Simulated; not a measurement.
## RbZnCl3 (model structure): what the settings do to the optical spectrum

Aim: to see which settings the spectrum of RbZnCl3 (model structure) depends on, and what each costs. The structure is a model built here, which may or may not match a known phase. It was built so: All F replaced by Cl and K replaced by Rb in the Pm-3m structure of KZnF3.

Main program and level: unnamed code; DFT, PBE, plane-wave PAW, default files, scalar-relativistic, independent-particle optical response without local fields.

## (1) Set-up

The structure is cubic, space group Pm-3m (No. 221). The conventional cell has a = 5.167 Å, b = 5.167 Å, c = 5.167 Å, α = 90.00°, β = 90.00°, γ = 90.00°. Nearest to Rb lie 12 Cl at 3.65 Å. Nearest to Zn lie 6 Cl at 2.58 Å. Cl has 2 Zn at 2.58 Å and 4 Rb at 3.65 Å nearest. All F replaced by Cl and K replaced by Rb in the Pm-3m structure of KZnF3. Farther neighbours and most contacts between anions are not listed.

## (2) Relaxation

The structure was built or cut out here, so it is relaxed before any spectrum is computed.

This step: DFT, PBE, plane-wave PAW, default files, scalar-relativistic, relaxation.

Contents of input.yaml:

```yaml
crystal:
  lattice:
    - [5.16701613, 0.0, 0.0]
    - [0.0, 5.16701613, 0.0]
    - [0.0, 0.0, 5.16701613]
  atoms:
    - { symbol: Rb, position: [0.0, 0.0, 0.0] }
    - { symbol: Zn, position: [0.5, 0.5, 0.5] }
    - { symbol: Cl, position: [0.5, 0.0, 0.5] }
    - { symbol: Cl, position: [0.0, 0.5, 0.5] }
    - { symbol: Cl, position: [0.5, 0.5, 0.0] }
kpoints:
  mp_grid: { grid: [5, 5, 5] }
scf:
  occupations: { method: fermi_dirac, width: 0.05 }
hamiltonian:
  xc: pbe
  pseudopotentials: { kind: paw }
output:
  forces: true
  stress: true
relax:
  f_tol: 0.02
  max_steps: 50
  cell: {}
```

Command:

```
> dft run input.yaml --threads 2 --pin off --max-ram 5120MiB --backend cpu --events-out ev --progress --plain --runs-dir out
```

Numbers of over 12 decimals in the logs are rounded to 6 here.

What it wrote:

```text
Engine: dft, x86_64-unknown-linux-gnu
Pseudopotentials: kind: paw
Pseudopotential: Rb, paw, valence charge 9, recommended cutoff 420 eV (normal), Rb.paw
Pseudopotential: Zn, paw, valence charge 12, recommended cutoff 420 eV (normal), Zn.paw
Pseudopotential: Cl, paw, valence charge 7, recommended cutoff 420 eV (normal), Cl.paw
Functional definition: PBE
  parameter kappa = 0.804
[...]
F+E_penalty+E_count = -9831.99256550 eV   max|allowed force component| = 6.666e-30 eV/Å   (the final SCF, on the basis selected at the relaxed cell)
  cell:  # Å, volume = 125.6589 Å³
    - [5.008770, 0, 0]
    - [0, 5.008770, 0]
    - [0, 0, 5.008770]
  atoms:
    - { symbol: Rb, position: [0, 0, 0] }
    - { symbol: Zn, position: [0.5, 0.5, 0.5] }
    - { symbol: Cl, position: [0.5, 0, 0.5] }
    - { symbol: Cl, position: [0, 0.5, 0.5] }
    - { symbol: Cl, position: [0.5, 0.5, 0] }
[key lines of the parts left out:]
SCF converged after 6 iterations
Free energy (F): -9831.992565 eV
Fermi energy:    3.654170 eV
P = ⅓ Tr σ = -0.0180 GPa (-0.180 kbar)
```

It took 2.3 s on 2 threads of AMD EPYC 9R45, shared host; peak memory 0.47 GiB; 4.2 s of CPU time.

The steps of the relaxation:

| step | energy less that of the first step (eV) | largest force component (eV/Å) | pressure (GPa) | volume (Å³) |
| --- | --- | --- | --- | --- |
| 1 | 0.0000 | 0.0000 | -2.63 | 137.95 |
| 2 | -0.0963 | 0.0000 | -1.11 | 129.98 |
| 3 | -0.1120 | 0.0000 | 0.25 | 124.74 |
| 4 | -0.1125 | 0.0000 | -0.02 | 125.66 |
| 5* | -0.1110 | 0.0000 | -0.02 | 125.66 |

Relaxation steps marked * repeat the geometry before them on a plane-wave basis chosen anew for their cell, so energy and pressure can jump there.

The run keeps the 48 symmetry operations that it works with, so distortions that break them were not tested.

| conventional cell, symmetrised | before | after | change |
| --- | --- | --- | --- |
| a (Å) | 5.167 | 5.009 | -3.1 % |
| b (Å) | 5.167 | 5.009 | -3.1 % |
| c (Å) | 5.167 | 5.009 | -3.1 % |
| volume (Å³/atom) | 27.59 | 25.13 | -8.9 % |

Final coordinates:

```xyz
5
Lattice="5.0088 0.0000 0.0000 0.0000 5.0088 0.0000 0.0000 0.0000 5.0088" Properties=species:S:1:pos:R:3 pbc="T T T"
Rb    0.0000    0.0000    0.0000
Zn    2.5044    2.5044    2.5044
Cl    2.5044    0.0000    2.5044
Cl    0.0000    2.5044    2.5044
Cl    2.5044    2.5044    0.0000
```

The relaxation ends with a pressure of -0.02 GPa.

## (3) Spectrum

With the density converged, the vertical transitions are summed over the zone.

This step: DFT, PBE, plane-wave PAW, default files, scalar-relativistic, independent-particle optical response without local fields.

Contents of input.yaml:

```yaml
crystal:
  lattice:
    - [5.0087695717, 0.0, 0.0]
    - [0.0, 5.0087695717, 0.0]
    - [0.0, 0.0, 5.0087695717]
  atoms:
    - { symbol: Rb, position: [0.0, 0.0, 0.0] }
    - { symbol: Zn, position: [0.5, 0.5, 0.5] }
    - { symbol: Cl, position: [0.5, 0.0, 0.5] }
    - { symbol: Cl, position: [0.0, 0.5, 0.5] }
    - { symbol: Cl, position: [0.5, 0.5, 0.0] }
kpoints:
  mp_grid: { grid: [5, 5, 5] }
scf:
  occupations: { method: fixed }
hamiltonian:
  xc: pbe
  pseudopotentials: { kind: paw }
output:
  optics:
    e_range: [0, 20]
    de: 0.05
    sigma: 0.2
    nscf_kmesh: { grid: [6, 6, 6] }
    bands: auto
```

What it wrote:

```text
[...]
Crystal: 5 atoms, lattice volume = 125.659 Å³
Basis set: ecut = 420 eV, 2517 PW (Γ)
Bands: 26, of which v1, the nominal top of the filled ones, is band 21 counted from 1 (20 counted from 0)
[...]
k-points: 10 of 125
[...]
SCF 1 converged in 9 iterations: F = -9831.992650 eV  dr2 = 2.12e-12
[...]
SCF converged after 9 iterations
Free energy (F): -9831.992650 eV
[...]
Fermi energy:    2.821456 eV
[...]
(head of the table of spectra)
# eps_inf(xx yy zz) = 3.886977 3.886977 3.886977
# eps_inf_bands = all
# eps_inf_summed_bands(xx yy zz) = 3.865984 3.865984 3.865984
# eps_inf_completed(xx yy zz) = 3.886977 3.886977 3.886977
# k_sum = mesh_cells
# eps2_relative_error = 0.0003
# eps_inf_relative_error = 0.0038
# f_sum_n_eff(xx yy zz) = 29.653000 29.653000 29.653000 of n_electrons = 42.000000
# f_sum_n_eff_momentum_only(xx yy zz) = 36.270189 36.270189 36.270189
# n_bands = 101
# n_bands_set_by = photon_energy
# valid_up_to_ev = 37.738562
# evaluated_top_ev = 65.150000
# all_electron_strengths = true
# band_completion = completed
# lanczos_steps = 6
# wanted_up_to_ev = 27.908000
# change_inside_cells = 0.0001 (estimated)
```

Wall time 19 s (2 threads); peak memory 0.98 GiB; 36 s of CPU time.

This step gave:

```
electronic dielectric constant ε∞, mean over x, y and z (by symmetry where fewer were run)                                                          : 3.887
absorption onset, first axis (α over 10⁴ cm⁻¹, or the direct gap if that lies higher)                                                               : 1.834 eV
main peak of Im epsilon, first axis                                                                                                                 : 9.325 eV
photocurrent from vertical transitions in a film 500 nm thick on a perfect mirror (two passes), AM1.5G, no front reflection, all carriers collected : 17.85 mA/cm²
least direct gap on the mesh                                                                                                                        : 1.806 eV
bands summed                                                                                                                                        : 101
spectra valid up to                                                                                                                                 : 37.74 eV
program's estimate of the k-sum error in Im epsilon                                                                                                 : 0.03 %
electrons in the f-sum                                                                                                                              : 29.65
```

Im ε, any direction against photon energy; read off at these points:

| photon energy (eV) | Im ε, any direction |
| --- | --- |
| 1.00 | 0 |
| 1.50 | 0.00393 |
| 2.00 | 0.456 |
| 2.50 | 0.690 |
| 3.00 | 0.733 |
| 3.50 | 0.771 |
| 4.00 | 0.842 |
| 4.50 | 1.25 |
| 5.00 | 2.29 |
| 5.50 | 2.80 |
| 6.00 | 2.46 |
| 6.50 | 2.25 |
| 7.00 | 2.41 |
| 7.50 | 2.73 |
| 8.00 | 3.51 |
| 8.50 | 4.15 |
| 9.00 | 4.25 |
| 9.30 | 4.88 |
| 9.50 | 4.47 |
| 10.00 | 3.50 |
| 10.50 | 2.79 |
| 11.00 | 2.69 |
| 11.50 | 2.61 |
| 12.00 | 3.65 |
| 12.50 | 2.35 |
| 13.00 | 1.96 |
| 13.50 | 1.52 |
| 14.00 | 1.27 |
| 14.50 | 1.48 |
| 15.00 | 1.33 |
| 15.50 | 1.33 |
| 16.00 | 1.70 |
| 16.50 | 2.02 |
| 17.00 | 1.91 |
| 17.40 | 2.12 |
| 17.50 | 2.08 |
| 18.00 | 1.57 |
| 18.50 | 1.65 |
| 19.00 | 1.00 |
| 19.50 | 0.871 |
| 20.00 | 1.03 |

The most distinct maxima of the Im ε, any direction lie at 5.55, 9.30, 11.95 and 17.40 eV, the highest at 9.3 eV. 

## (4) Sum at the mesh points, shifted, 5×5×5

How good is the plain sum over mesh points?

input.yaml: that of step 3 with these lines changed.

```diff
@@ -23,3 +23,4 @@
     sigma: 0.2
-    nscf_kmesh: { grid: [6, 6, 6] }
+    nscf_kmesh: { grid: [5, 5, 5], shift: [0.5, 0.5, 0.5] }
+    kdotp_interpolation: "off"
     bands: auto
```

What it wrote:

```text
[...]
Crystal: 5 atoms, lattice volume = 125.659 Å³
Basis set: ecut = 420 eV, 2517 PW (Γ)
Bands: 26, of which v1, the nominal top of the filled ones, is band 21 counted from 1 (20 counted from 0)
[...]
k-points: 10 of 125
[...]
SCF 1 converged in 9 iterations: F = -9831.992650 eV  dr2 = 2.12e-12
[...]
SCF converged after 9 iterations
Free energy (F): -9831.992650 eV
[...]
Fermi energy:    2.821456 eV
[...]
(head of the table of spectra)
# eps_inf(xx yy zz) = 3.884618 3.884618 3.884618
# eps_inf_bands = all
# eps_inf_summed_bands(xx yy zz) = 3.863088 3.863088 3.863088
# eps_inf_completed(xx yy zz) = 3.884618 3.884618 3.884618
# k_sum = mesh_points (output.optics.kdotp_interpolation: off)
# eps_inf_relative_error = 0.0033
# f_sum_n_eff(xx yy zz) = 29.560227 29.560227 29.560227 of n_electrons = 42.000000
# f_sum_n_eff_momentum_only(xx yy zz) = 36.213803 36.213803 36.213803
# n_bands = 99
# n_bands_set_by = photon_energy
# valid_up_to_ev = 37.350153
# evaluated_top_ev = 64.100000
# all_electron_strengths = true
# band_completion = completed
# lanczos_steps = 7
# wanted_up_to_ev = 27.908000
```

Run time: 3.8 s. Hardware: 2 threads; peak memory 0.46 GiB; 7.2 s of CPU time.

Read-outs, printed or worked out from the files:

- electronic dielectric constant ε∞, mean over x, y and z (by symmetry where fewer were run): 3.885
- least direct gap on the mesh: 2.447 eV
- bands summed: 99
- spectra valid up to: 37.35 eV
- electrons in the f-sum: 29.56

The sum runs over mesh points 0.25 Å⁻¹ apart with no interpolation, so peaks are partly noise of the mesh and static values carry its error.

The Im ε has structure finer than the step of the table below, so its rows give means over 0.5 eV, whole bins alone (the curve runs from 0 to 20 eV). Peaks (eV: height): base run 5.55: 2.81, 9.30: 4.88, 11.95: 3.65, 17.40: 2.12; sum at the mesh points, shifted, 5×5×5 4.80: 2.79, 5.55: 3.59, 6.60: 3.29, 7.40: 3.74, 8.90: 5.42, 10.10: 3.70, 12.05: 3.97.

The runs together. The Im ε by photon energy; means over each step:

| photon energy (eV) | base run | sum at the mesh points, shifted, 5×5×5 |
| --- | --- | --- |
| 1.0 | 0 | 0 |
| 1.5 | 0.0211 | 0 |
| 2.0 | 0.424 | 0.137 |
| 2.5 | 0.685 | 1.48 |
| 3.0 | 0.733 | 0.0785 |
| 3.5 | 0.773 | 0.669 |
| 4.0 | 0.848 | 1.18 |
| 4.5 | 1.29 | 1.55 |
| 5.0 | 2.26 | 1.76 |
| 5.5 | 2.76 | 3.00 |
| 6.0 | 2.45 | 1.99 |
| 6.5 | 2.26 | 2.82 |
| 7.0 | 2.41 | 2.22 |
| 7.5 | 2.74 | 3.13 |
| 8.0 | 3.50 | 3.20 |
| 8.5 | 4.06 | 3.56 |
| 9.0 | 4.32 | 4.92 |
| 9.5 | 4.36 | 4.19 |
| 10.0 | 3.41 | 3.38 |
| 10.5 | 2.82 | 3.02 |
| 11.0 | 2.63 | 2.52 |
| 11.5 | 2.71 | 2.63 |
| 12.0 | 3.52 | 3.67 |
| 12.5 | 2.45 | 2.42 |
| 13.0 | 1.95 | 1.94 |
| 13.5 | 1.53 | 1.38 |
| 14.0 | 1.30 | 1.33 |
| 14.5 | 1.44 | 1.58 |
| 15.0 | 1.33 | 1.36 |
| 15.5 | 1.34 | 1.22 |
| 16.0 | 1.70 | 1.76 |
| 16.5 | 2.01 | 1.93 |
| 17.0 | 1.96 | 2.06 |
| 17.5 | 1.98 | 1.81 |
| 18.0 | 1.61 | 1.73 |
| 18.5 | 1.64 | 1.67 |
| 19.0 | 1.04 | 0.956 |
| 19.5 | 0.885 | 0.963 |

ε∞ hardly moves (3.887 to 3.885) and the least direct gap goes from 1.81 to 2.45 eV, in 21 % of the base run's time.

## (5) Spin-orbit coupling

Does spin-orbit coupling matter here? It needs spinor wave functions, so it costs several times more.

This step: DFT, PBE, plane-wave PAW, default files, with spin-orbit coupling, independent-particle optical response without local fields.

input.yaml, the sections that differ from step 4:

```yaml
hamiltonian:
  xc: pbe
  pseudopotentials: { kind: paw_fr }
magnetization:
  noncollinear: true
  spin_orbit: true
output:
  optics:
    e_range: [0, 15]
    de: 0.05
    sigma: 0.2
    nscf_kmesh: { grid: [6, 6, 6] }
    bands: { spectra_wanted_up_to: 15 }
# crystal, kpoints, scf: as in step 4
```

What it wrote:

```text
[...]
Crystal: 5 atoms, lattice volume = 125.659 Å³
Basis set: ecut = 420 eV, 2517 PW (Γ)
Bands: 52, of which v1, the nominal top of the filled ones, is band 42 counted from 1 (41 counted from 0)
[...]
k-points: 10 of 125
[...]
SCF 1 converged in 12 iterations: F = -9832.600480 eV  dr2 = 1.56e-12
[...]
SCF converged after 12 iterations
Magnetization: |M| = 0.0000 μB,  M = (+0.0000, +0.0000, +0.0000) μB
[...]
Free energy (F): -9832.600480 eV
[...]
Fermi energy:    2.844991 eV
[...]
(head of the table of spectra)
# eps_inf(xx yy zz) = 3.888818 3.888818 3.888818
# eps_inf_bands = all
# eps_inf_summed_bands(xx yy zz) = 3.848349 3.848349 3.848349
# eps_inf_completed(xx yy zz) = 3.888818 3.888818 3.888818
# k_sum = mesh_cells
# eps2_relative_error = 0.0003
# eps_inf_relative_error = 0.0040
# f_sum_n_eff(xx yy zz) = 27.395923 27.395923 27.395923 of n_electrons = 42.000000
# f_sum_n_eff_momentum_only(xx yy zz) = 33.759101 33.759101 33.759101
# n_bands = 122
# n_bands_set_by = photon_energy
# valid_up_to_ev = 21.552979
# evaluated_top_ev = 50.450000
# all_electron_strengths = true
# band_completion = completed
# lanczos_steps = 7
# wanted_up_to_ev = 15.000000
# change_inside_cells = 0.0001 (estimated)
```

Run time: 2.4 min. Hardware: 2 threads; peak memory 2 GiB.

Numbers from this step:

* electronic dielectric constant ε∞, mean over x, y and z (by symmetry where fewer were run): 3.889
* absorption onset, first axis (α over 10⁴ cm⁻¹, or the direct gap if that lies higher): 1.826 eV
* main peak of Im epsilon, first axis: 9.324 eV
* photocurrent from vertical transitions in a film 500 nm thick on a perfect mirror (two passes), AM1.5G, no front reflection, all carriers collected: 18.57 mA/cm²
* least direct gap on the mesh: 1.758 eV
* bands summed: 122
* spectra valid up to: 21.55 eV
* electrons in the f-sum: 27.40

The runs together. Im ε against photon energy; read off at these points:

| photon energy (eV) | base run | spin-orbit coupling |
| --- | --- | --- |
| 1.0 | 0 | 0 |
| 2.0 | 0.456 | 0.453 |
| 3.0 | 0.733 | 0.733 |
| 4.0 | 0.842 | 0.844 |
| 5.0 | 2.29 | 2.29 |
| 5.6 | 2.81 | 2.81 |
| 6.0 | 2.46 | 2.46 |
| 7.0 | 2.41 | 2.42 |
| 8.0 | 3.51 | 3.50 |
| 9.0 | 4.25 | 4.24 |
| 9.3 | 4.88 | 4.87 |
| 10.0 | 3.50 | 3.50 |
| 11.0 | 2.69 | 2.69 |
| 12.0 | 3.65 | 3.65 |
| 13.0 | 1.96 | 1.96 |
| 14.0 | 1.27 | 1.30 |
| 15.0 | 1.33 | 1.37 |
| 16.0 | 1.70 | - |
| 17.0 | 1.91 | - |
| 17.4 | 2.12 | - |
| 18.0 | 1.57 | - |
| 19.0 | 1.00 | - |
| 20.0 | 1.03 | - |

ε∞ stays at 3.89, the least direct gap goes from 1.81 to 1.76 eV, the onset stays at 1.83 eV and the main peak stays at 9.32 eV, at 7.7 times the base run's time.

(Part 1 of 2 ends here.)

[Logs are printed without paths, hosts, clocks, repeated set-up lines and the standing remarks that a program may print on its own settings, such as how far it seeks lower states.]

[Hosts, paths, dates, database ids (printed as entryN), source tags and the programs' standing remarks are cut or masked in the printed files.]
